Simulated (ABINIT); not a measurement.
# H (I4/mmm): G0W0 with ABINIT, start to end, part 2 of 3

How does a plane-wave GW calculation on H (I4/mmm) run from the first input to the gap?

ABINIT 10.8.3.22 (patched build); PBEsol and many-body steps on it, plane waves. Known limits of the many-body steps: not at the basis limit.

So far. Step 2 (Ground state): The gap is indirect, with the least direct gap 0.22 eV higher.

## (3) Bands along the symmetry lines

Level of this step: DFT, PBEsol, plane waves, norm-conserving pseudopotentials (ABINIT).

The cheap functional maps the bands first; the places of the edges decide which points the dearer methods must see.

Contents of run.abi:

```
acell 3*1.0 Angstrom
rprim 
  -2.159025810000 2.159025810000 1.853359060000
  2.159025810000 -2.159025810000 1.853359060000
  2.159025810000 2.159025810000 -1.853359060000
ntypat 1
znucl 1
natom 2
typat 1 1
xred 
  0.899945560000 0.899945560000 0.000000000000
  0.100054440000 0.100054440000 0.000000000000
pp_dirpath "pseudos"
pseudos "H.upf"
ecut 32
iscf -2
irdden 1
kptopt 0
nkpt 67
kpt 
  0.00000000 0.00000000 0.00000000
  0.00000000 0.00000000 0.06250000
  0.00000000 0.00000000 0.12500000
  0.00000000 0.00000000 0.18750000
  0.00000000 0.00000000 0.25000000
  0.00000000 0.00000000 0.31250000
  0.00000000 0.00000000 0.37500000
  0.00000000 0.00000000 0.43750000
  -0.00000000 0.00000000 0.50000000
  -0.06250000 0.06250000 0.50000000
  -0.12500000 0.12500000 0.50000000
  -0.18750000 0.18750000 0.50000000
  -0.25000000 0.25000000 0.50000000
  -0.31250000 0.31250000 0.50000000
  -0.37500000 0.37500000 0.50000000
  -0.43750000 0.43750000 0.50000000
  -0.50000000 0.50000000 0.50000000
  -0.43750000 0.43750000 0.43750000
  -0.37500000 0.37500000 0.37500000
  -0.31250000 0.31250000 0.31250000
  -0.25000000 0.25000000 0.25000000
  -0.18750000 0.18750000 0.18750000
  -0.12500000 0.12500000 0.12500000
  -0.06250000 0.06250000 0.06250000
  0.00000000 0.00000000 0.00000000
  0.05427785 0.05427785 -0.05427785
  0.10855571 0.10855571 -0.10855571
  0.16283357 0.16283357 -0.16283357
  0.21711142 0.21711142 -0.21711142
  0.27138927 0.27138927 -0.27138927
  0.32566713 0.32566713 -0.32566713
  0.37994499 0.37994499 -0.37994499
  0.43422284 0.43422284 -0.43422284
  -0.43422284 0.56577716 0.43422284
  -0.44244499 0.55755502 0.44244499
  -0.45066713 0.54933287 0.45066713
  -0.45888927 0.54111073 0.45888927
  -0.46711142 0.53288858 0.46711142
  -0.47533357 0.52466643 0.47533357
  -0.48355571 0.51644429 0.48355571
  -0.49177785 0.50822214 0.49177785
  -0.50000000 0.50000000 0.50000000
  0.00000000 0.00000000 0.50000000
  0.03125000 0.03125000 0.46875000
  0.06250000 0.06250000 0.43750000
  0.09375000 0.09375000 0.40625000
  0.12500000 0.12500000 0.37500000
  0.15625000 0.15625000 0.34375000
  0.18750000 0.18750000 0.31250000
  0.21875000 0.21875000 0.28125000
  0.25000000 0.25000000 0.25000000
  0.21875000 0.28125000 0.21875000
  0.18750000 0.31250000 0.18750000
  0.15625000 0.34375000 0.15625000
  0.12500000 0.37500000 0.12500000
  0.09375000 0.40625000 0.09375000
  0.06250000 0.43750000 0.06250000
  0.03125000 0.46875000 0.03125000
  0.00000000 0.50000000 0.00000000
  0.00000000 0.43750000 0.00000000
  0.00000000 0.37500000 0.00000000
  0.00000000 0.31250000 0.00000000
  0.00000000 0.25000000 0.00000000
  0.00000000 0.18750000 0.00000000
  0.00000000 0.12500000 0.00000000
  0.00000000 0.06250000 0.00000000
  0.00000000 0.00000000 0.00000000
istwfk *1
nband 8
nbdbuf 2
tolwfr 1e-08
nstep 40
prtwf 0
prtvol 0
indata_prefix "in"
outdata_prefix "out"
tmpdata_prefix "tmp"
```

Started as:

```console
> abinit run.abi > log
```

Numbers of over 12 decimals in the logs are rounded to 6 here.

The log of the run:

```text
.Version 10.8.3.22 of ABINIT. v10.8.2 released Aug 2026.

 Symmetries : space group I4/m m m (#139); Bravais tI (body-center tetrag.)
[... echo of the input left out ...]
== DATASET  1 ==================================================================
-   mpi_nproc: 1, omp_nthreads: -1 (-1 if OMP is not activated)

--- !DatasetInfo
iteration_state: {dtset: 1, }
dimensions: {natom: 2, nkpt: 67, mband: 8, nsppol: 1, nspinor: 1, nspden: 1, mpw: 2041, }
cutoff_energies: {ecut:  32.0, pawecutdg:  -1.0, }
electrons: {nelect:   2.00000000E+00, charge:   0.00000000E+00, occopt:   1.00000000E+00, tsmear:   1.00000000E-02, }

 Real(R)+Recip(G) space primitive vectors, cartesian coordinates (Bohr,Bohr^-1):
 R(1)= -4.0799675  4.0799675  3.5023410  G(1)=  0.0000000  0.1225500  0.1427617
 R(2)=  4.0799675 -4.0799675  3.5023410  G(2)=  0.1225500  0.0000000  0.1427617
 R(3)=  4.0799675  4.0799675 -3.5023410  G(3)=  0.1225500  0.1225500  0.0000000
 Unit cell volume ucvol=  2.3320176E+02 bohr^3
 Angles (23,13,12)=  1.05619281E+02  1.05619281E+02  1.17484728E+02 degrees

 getcut: wavevector=  0.0000  0.0000  0.0000  ngfft=  36  36  36
         ecut(hartree)=     32.000   => boxcut(ratio)=   2.09487

--- Pseudopotential description ------------------------------------------------
- H Generated using ONCVPSP code by D. R. Hamann
-  1.00000   1.00000  180301                  znucl, zion, pspdat
12 -116133 1 -1 1180                          pspcod,pspxc,lmax,lloc,mmax
     nproj     2     1
  pspatm : epsatm=    0.35585368
         --- l  ekb(1:nproj) -->
             0   -1.674911   -0.523609
             1   -0.494138
 pspatm: atomic psp has been read  and splines computed

--------------------------------------------------------------------------------

================================================================================
 prteigrs : about to open file out_EIG
 Non-SCF case, kpt    1 (  0.00000  0.00000  0.00000), residuals and eigenvalues=
  4.47E-09  3.94E-09  4.71E-09  3.05E-09  5.25E-09  1.58E-09  1.15E-08  1.27E-07
 -3.6881E-01  1.0771E-01  2.6006E-01  3.9869E-01  3.9869E-01  4.8380E-01
  5.1186E-01  5.6599E-01
 Non-SCF case, kpt    2 (  0.00000  0.00000  0.06250), residuals and eigenvalues=
  2.53E-10  7.52E-10  2.72E-09  9.79E-10  6.86E-09  2.66E-09  8.53E-09  7.63E-07
 -3.6796E-01  1.0554E-01  2.5776E-01  3.7934E-01  3.9973E-01  5.0121E-01
  5.0560E-01  5.5199E-01
 Non-SCF case, kpt    3 (  0.00000  0.00000  0.12500), residuals and eigenvalues=
  6.34E-09  6.04E-10  1.25E-09  2.02E-09  8.30E-09  3.31E-09  7.98E-08  1.86E-05
 -3.6550E-01  9.9196E-02  2.5153E-01  3.4445E-01  4.0255E-01  4.9050E-01
[...]
Non-SCF case, kpt   66 (  0.00000  0.06250  0.00000), residuals and eigenvalues=
[...]
-3.6769E-01  1.0316E-01  2.6093E-01  3.8773E-01  3.9848E-01  4.9310E-01
  5.0598E-01  5.3875E-01
 Non-SCF case, kpt   67 (  0.00000  0.00000  0.00000), residuals and eigenvalues=
[...]
-3.6881E-01  1.0771E-01  2.6006E-01  3.9869E-01  3.9869E-01  4.8380E-01
  5.1186E-01  5.6599E-01

--- !ResultsGS
iteration_state: {dtset: 1, }
comment   : Summary of ground state results
lattice_vectors:
- [ -4.0799675,   4.0799675,   3.5023410, ]
- [  4.0799675,  -4.0799675,   3.5023410, ]
- [  4.0799675,   4.0799675,  -3.5023410, ]
lattice_lengths: [   6.74972,    6.74972,    6.74972, ]
lattice_angles: [105.619, 105.619, 117.485, ] # degrees, (23, 13, 12)
lattice_volume:   2.3320176E+02
convergence: {deltae:  0.000E+00, res2:  0.000E+00, residm:  9.937E-09, diffor:  0.000E+00, }
etotal    :  -1.14743899E+00
entropy   :   0.00000000E+00
fermie    :  -3.27132083E-01
cartesian_stress_tensor: null
pressure_GPa: null
xred      :
- [  8.9995E-01,   8.9995E-01,  -3.2123E-18,  H]
- [  1.0005E-01,   1.0005E-01,  -3.5714E-19,  H]
cartesian_forces: null
force_length_stats: {min: null, max: null, mean: null, }

 Integrated electronic density in atomic spheres:
 ------------------------------------------------
 Atom  Sphere_radius  Integrated_density
    1        2.00000          1.49016409
    2        2.00000          1.49016409
================================================================================

 ----iterations are completed or convergence reached----

 Mean square residual over all n,k,spin=   31.497E-10; max=  99.370E-10
 reduced coordinates (array xred) for    2 atoms
       0.899945560000      0.899945560000     -0.000000000000
       0.100054440000      0.100054440000     -0.000000000000

 cartesian coordinates (angstrom) at end:
    1     -0.000000     0.000000     3.335845
    2     -0.000000    -0.000000     0.370874
 length scales=  1.889726125908  1.889726125908  1.889726125908 bohr
              =  1.000000000000  1.000000000000  1.000000000000 angstroms
 prteigrs : about to open file out_EIG
 Eigenvalues (hartree) for nkpt=  67  k points:
 kpt#   1, nband=  8, wtk=  1.00000, kpt=  0.0000  0.0000  0.0000 (reduced coord)
[...]
kpt#   2, nband=  8, wtk=  1.00000, kpt=  0.0000  0.0000  0.0625 (reduced coord)
[...]
kpt#   3, nband=  8, wtk=  1.00000, kpt=  0.0000  0.0000  0.1250 (reduced coord)
[...]
kpt#  66, nband=  8, wtk=  1.00000, kpt=  0.0000  0.0625  0.0000 (reduced coord)
  -0.36769    0.10316    0.26093    0.38773    0.39848    0.49310    0.50598    0.53875
 kpt#  67, nband=  8, wtk=  1.00000, kpt=  0.0000  0.0000  0.0000 (reduced coord)
  -0.36881    0.10771    0.26006    0.39869    0.39869    0.48380    0.51186    0.56599

== END DATASET(S) ==============================================================
================================================================================

 -outvars: echo values of variables after computation  --------
            nband           8
             nkpt          67
          spgroup         139
 [... the other variables as echoed above ...]

 Calculation completed.
```

Wall time 6.5 s (1 MPI rank of Intel Xeon 6975P-C (Granite Rapids), shared host); peak memory 0.07 GiB.

This step gave:

* gap: 9.437 eV
* k of the valence top: 0.4342, 0.4342, -0.4342
* k of the conduction bottom: 0, 0.5, 0
* least direct gap: 9.657 eV

The gap is 9.437 eV, −0.002 eV from the run before at this level.

Electronic bands along the path, in eV, zero at the top of the highest filled band; v1 is the highest filled band, c1 the lowest empty one:

```csv
point,v1,c1,c2,c3,c4
Γ,-1.14,11.83,15.98,19.75,19.75
halfway,-0.82,10.99,15.27,16.58,20.03
X,-0.45,10.05,14.72,15.25,19.99
halfway,-0.24,11.01,13.77,13.96,18.22
M,0.00,13.10,13.15,13.15,15.16
halfway,-0.54,11.11,14.40,15.09,17.91
Γ,-1.14,11.83,15.98,19.75,19.75
halfway,-0.44,9.82,16.48,16.48,18.24
Z,0.00,12.05,13.33,13.33,15.35
jump to Z0,0.00,12.05,13.33,13.33,15.35
halfway,0.00,12.75,13.19,13.19,15.21
M,0.00,13.10,13.15,13.15,15.16
jump to X,-0.45,10.05,14.72,15.25,19.99
halfway,-0.31,10.72,11.71,16.08,18.92
P,-0.16,10.46,12.74,12.74,21.21
halfway,-0.19,9.82,13.49,14.23,19.21
N,-0.22,9.44,14.88,16.28,16.93
halfway,-0.71,10.50,15.65,17.81,18.25
Γ,-1.14,11.83,15.98,19.75,19.75
```

The electronic bands as a text plot (rows in eV, shown from -1.1 to 15.4 only; labels by their first letter):

```
   15.1 |   +++++++    +    +++         +   ++   +       ++++
   14.4 |       +++        ++            +        +   +++
   13.7 |          ++     ++              ++  +    +  +
   13.0 |            +++++                  ++ +    ++
   12.3 |            +  ++                  +   +  +
   11.6 |+++        +     +    +++++              +            ++
   10.9 |   ++     +       ++++     +     ++     ++           +
   10.3 |     +++++                  +   +    +++  +++      ++
    9.6 |                             +++             ++++++
    8.9 |
    8.2 |
    7.5 |
    6.8 |
    6.1 |
    5.4 |
    4.7 |
    4.0 |
    3.4 |
    2.7 |
    2.0 |
    1.3 |
    0.6 |
   -0.1 |        ***********          **********************
   -0.8 |********           **********                      *****
         Γ      X      M         Γ         ZM|X    P     N      Γ
```

## (4) Empty states on the mesh, 6×6×6 mesh, 28 bands

The sums over transitions need many empty states on a uniform mesh; this step solves for them.

Contents of run.abi:

```
acell 3*1.0 Angstrom
rprim 
  -2.159025810000 2.159025810000 1.853359060000
  2.159025810000 -2.159025810000 1.853359060000
  2.159025810000 2.159025810000 -1.853359060000
ntypat 1
znucl 1
natom 2
typat 1 1
xred 
  0.899945560000 0.899945560000 0.000000000000
  0.100054440000 0.100054440000 0.000000000000
pp_dirpath "pseudos"
pseudos "H.upf"
ecut 32
ngkpt 6 6 6
nshiftk 1
shiftk 0 0 0
kptopt 1
chksymbreak 0
iscf -2
irdden 1
istwfk *1
nband 28
nbdbuf 4
tolwfr 1e-09
nstep 60
prtvol 0
indata_prefix "in"
outdata_prefix "out"
tmpdata_prefix "tmp"
```

Started as:

```console
> abinit run.abi > log
```

The log of the run:

```text
.Version 10.8.3.22 of ABINIT. v10.8.2 released Aug 2026.

 Symmetries : space group I4/m m m (#139); Bravais tI (body-center tetrag.)
[... echo of the input left out ...]
== DATASET  1 ==================================================================
-   mpi_nproc: 1, omp_nthreads: -1 (-1 if OMP is not activated)

--- !DatasetInfo
iteration_state: {dtset: 1, }
dimensions: {natom: 2, nkpt: 30, mband: 28, nsppol: 1, nspinor: 1, nspden: 1, mpw: 2041, }
cutoff_energies: {ecut:  32.0, pawecutdg:  -1.0, }
electrons: {nelect:   2.00000000E+00, charge:   0.00000000E+00, occopt:   1.00000000E+00, tsmear:   1.00000000E-02, }

 Real(R)+Recip(G) space primitive vectors, cartesian coordinates (Bohr,Bohr^-1):
 R(1)= -4.0799675  4.0799675  3.5023410  G(1)=  0.0000000  0.1225500  0.1427617
 R(2)=  4.0799675 -4.0799675  3.5023410  G(2)=  0.1225500  0.0000000  0.1427617
 R(3)=  4.0799675  4.0799675 -3.5023410  G(3)=  0.1225500  0.1225500  0.0000000
 Unit cell volume ucvol=  2.3320176E+02 bohr^3
 Angles (23,13,12)=  1.05619281E+02  1.05619281E+02  1.17484728E+02 degrees

 getcut: wavevector=  0.0000  0.0000  0.0000  ngfft=  36  36  36
         ecut(hartree)=     32.000   => boxcut(ratio)=   2.09487

--- Pseudopotential description ------------------------------------------------
- H Generated using ONCVPSP code by D. R. Hamann
-  1.00000   1.00000  180301                  znucl, zion, pspdat
12 -116133 1 -1 1180                          pspcod,pspxc,lmax,lloc,mmax
     nproj     2     1
  pspatm : epsatm=    0.35585368
         --- l  ekb(1:nproj) -->
             0   -1.674911   -0.523609
             1   -0.494138
 pspatm: atomic psp has been read  and splines computed

--------------------------------------------------------------------------------

================================================================================
 prteigrs : about to open file out_EIG
 Non-SCF case, kpt    1 (  0.00000  0.00000  0.00000), residuals and eigenvalues=
  6.02E-11  2.75E-11  1.76E-10  5.64E-11  4.94E-10  1.73E-11  3.11E-11  2.83E-11
  8.43E-10  4.09E-11  7.82E-10  1.54E-11  1.87E-11  2.01E-11  3.21E-11  6.03E-10
  3.84E-11  5.15E-11  4.26E-10  4.54E-10  5.82E-10  3.59E-10  6.65E-10  3.34E-10
  8.86E-10  2.77E-07  2.23E-07  8.86E-05
 -3.6881E-01  1.0771E-01  2.6006E-01  3.9869E-01  3.9869E-01  4.8380E-01
  5.1186E-01  5.6599E-01  5.6599E-01  5.9052E-01  5.9052E-01  6.2949E-01
  6.3397E-01  9.8152E-01  1.0293E+00  1.0293E+00  1.0451E+00  1.2717E+00
  1.3910E+00  1.5273E+00  1.5563E+00  1.6338E+00  1.6338E+00  1.6492E+00
  1.6492E+00  1.7024E+00  1.7078E+00  1.7724E+00
 prteigrs : prtvol=0 or 1, do not print more k-points.

--- !ResultsGS
iteration_state: {dtset: 1, }
comment   : Summary of ground state results
lattice_vectors:
- [ -4.0799675,   4.0799675,   3.5023410, ]
- [  4.0799675,  -4.0799675,   3.5023410, ]
- [  4.0799675,   4.0799675,  -3.5023410, ]
lattice_lengths: [   6.74972,    6.74972,    6.74972, ]
lattice_angles: [105.619, 105.619, 117.485, ] # degrees, (23, 13, 12)
lattice_volume:   2.3320176E+02
convergence: {deltae:  0.000E+00, res2:  0.000E+00, residm:  9.940E-10, diffor:  0.000E+00, }
etotal    :  -1.14743899E+00
entropy   :   0.00000000E+00
fermie    :  -3.27132083E-01
cartesian_stress_tensor: null
pressure_GPa: null
xred      :
- [  8.9995E-01,   8.9995E-01,  -3.2123E-18,  H]
- [  1.0005E-01,   1.0005E-01,  -3.5714E-19,  H]
cartesian_forces: null
force_length_stats: {min: null, max: null, mean: null, }

 Integrated electronic density in atomic spheres:
 ------------------------------------------------
 Atom  Sphere_radius  Integrated_density
    1        2.00000          1.49016409
    2        2.00000          1.49016409
================================================================================

 ----iterations are completed or convergence reached----

 Mean square residual over all n,k,spin=   25.185E-11; max=  99.397E-11
 reduced coordinates (array xred) for    2 atoms
       0.899945560000      0.899945560000     -0.000000000000
       0.100054440000      0.100054440000     -0.000000000000

 cartesian coordinates (angstrom) at end:
    1     -0.000000     0.000000     3.335845
    2     -0.000000    -0.000000     0.370874
 length scales=  1.889726125908  1.889726125908  1.889726125908 bohr
              =  1.000000000000  1.000000000000  1.000000000000 angstroms
 prteigrs : about to open file out_EIG
 Eigenvalues (hartree) for nkpt=  30  k points:
 kpt#   1, nband= 28, wtk=  0.00463, kpt=  0.0000  0.0000  0.0000 (reduced coord)
  -0.36881    0.10771    0.26006    0.39869    0.39869    0.48380    0.51186    0.56599
   0.56599    0.59052    0.59052    0.62949    0.63397    0.98152    1.02929    1.02929
   1.04508    1.27171    1.39101    1.52728    1.55635    1.63384    1.63384    1.64921
   1.64921    1.70241    1.70776    1.77244
 prteigrs : prtvol=0 or 1, do not print more k-points.

== END DATASET(S) ==============================================================
================================================================================

 -outvars: echo values of variables after computation  --------
            nband          28
             nkpt          30
          spgroup         139
 [... the other variables as echoed above ...]

 Calculation completed.
```

Elapsed: 17 s, on 1 MPI rank; peak memory 0.08 GiB.

This step gave:

| Quantity | Value |
| --- | --- |
| gap | 9.439 eV |
| k of the valence top | 0.5, 0.5, 0.5 |
| k of the conduction bottom | 0.5, 0, 0 |
| least direct gap | 9.657 eV |
| k points computed | 30 |
| lowest point of the top converged band, above the valence top | 45.31 eV |

On this mesh the gap is 9.439 eV.

## (5) Screening, 6×6×6 mesh, 24 bands, screening to 98 eV

The RPA dielectric matrix is built and inverted for each q.

This step: RPA screening on PBEsol, plane waves, norm-conserving pseudopotentials.

run.abi: that of step 4 with these lines changed.

```diff
@@ -20,10 +20,11 @@
 chksymbreak 0
-iscf -2
-irdden 1
 istwfk *1
-nband 28
-nbdbuf 4
-tolwfr 1e-09
-nstep 60
-prtvol 0
+occopt 1
+irdwfk 1
+optdriver 3
+nband 24
+ecuteps 3.6
+inclvkb 2
+awtr 1
+symchi 1
 indata_prefix "in"
```

Started as:

```console
> abinit run.abi > log
```

The log of the run:

```text
.Version 10.8.3.22 of ABINIT. v10.8.2 released Aug 2026.

 Symmetries : space group I4/m m m (#139); Bravais tI (body-center tetrag.)
[... echo of the input left out ...]
== DATASET  1 ==================================================================
-   mpi_nproc: 1, omp_nthreads: -1 (-1 if OMP is not activated)

--- !DatasetInfo
iteration_state: {dtset: 1, }
dimensions: {natom: 2, nkpt: 30, mband: 24, nsppol: 1, nspinor: 1, nspden: 1, mpw: 2041, }
cutoff_energies: {ecut:  32.0, pawecutdg:  -1.0, }
electrons: {nelect:   2.00000000E+00, charge:   0.00000000E+00, occopt:   1.00000000E+00, tsmear:   1.00000000E-02, }

 SCREENING: Calculation of the susceptibility and dielectric matrices

 Based on a program developped by R.W. Godby, V. Olevano, G. Onida, and L. Reining.
 Incorporated in ABINIT by V. Olevano, G.-M. Rignanese, and M. Torrent.
.Using double precision arithmetic ; gwpc =  8

[... cell and pseudopotentials left out ...]
--------------------------------------------------------------------------------

 ==== K-mesh for the wavefunctions ====
 Number of points in the irreducible wedge :    30
[... list of points left out ...]
 Together with 16 symmetry operations and time-reversal symmetry
 yields   216 points in the full Brillouin Zone.

 ==== Q-mesh for the screening function ====
 Number of points in the irreducible wedge :    30
[... list of points left out ...]
 Together with 16 symmetry operations and time-reversal symmetry
 yields   216 points in the full Brillouin Zone.

 setmesh: FFT mesh size selected  =    20x   20x   20
          total number of points  =         8000

 vcoul_init : cutoff-mode = AUXILIARY_FUNCTION
 q-points for optical limit:   1
     1)      0.000010    0.000020    0.000030

- screening: taking advantage of time-reversal symmetry
- Maximum band index for partially occupied states nbvw = 1
- Remaining bands to be divided among processors   nbcw = 23
- Number of bands treated by each node ~23

 Number of electrons calculated from density =    2.0000; Expected =    2.0000
 average of density, n =  0.008576
 r_s =    3.0307
 omega_plasma =    8.9332 [eV]

 calculating chi0 at frequencies [eV] :
  1    0.000000E+00    0.000000E+00
  2    0.000000E+00    8.933151E+00

--------------------------------------------------------------------------------
  q-point number  1        q = ( 0.000000, 0.000000, 0.000000) [r.l.u.]
--------------------------------------------------------------------------------
[... chi0 elements left out ...]
 For q-point:  0.000010 0.000020 0.000030
  dielectric constant =   1.2861
  dielectric constant without local fields =   1.3705

  Average fulfillment of the sum rule on Im[epsilon] for q-point    1 :     70.87  [%]
[... wings left out ...]
  q-point number  2        q = ( 0.166667, 0.000000, 0.000000) [r.l.u.]
--------------------------------------------------------------------------------
[... chi0 elements left out ...]
  Average fulfillment of the sum rule on Im[epsilon] for q-point    2 :     93.19  [%]

 [... 28 further q-points ...]
```

Elapsed: 9.3 s, on 1 MPI rank; peak memory 0.17 GiB.

This step gave:

* ε∞ with local fields, on this mesh, along the program's q direction: 1.286
* the same without local fields: 1.371
* plasma frequency: 8.933 eV
* plane waves in the screening matrix: 71

Local fields lower ε∞ by 6 %.

(Part 2 of 3 ends here.)

[Paths, hosts, dates, memory and timing lines, banners, echoed tables and standing remarks are left out of the program output.]

[Logs are printed without paths, hosts, clocks, repeated set-up lines and the standing remarks that a program may print on its own settings, such as how far it seeks lower states.]

[Runs of the session that timed out or met a known fault of the program may be left out.]

[Hosts, paths, dates, database ids (printed as entryN), source tags and the programs' standing remarks are cut or masked in the printed files.]

[G0W0 gaps are taken among the corrected bands and points alone; a level outside them can change the order at an edge.]

[Where the unnamed code stands beside ABINIT at settings called matched, ABINIT's density can come from a denser mesh and the files from another edition; pairs whose starting gaps differed by over 0.03 eV were left out, so agreement reads better than it is.]
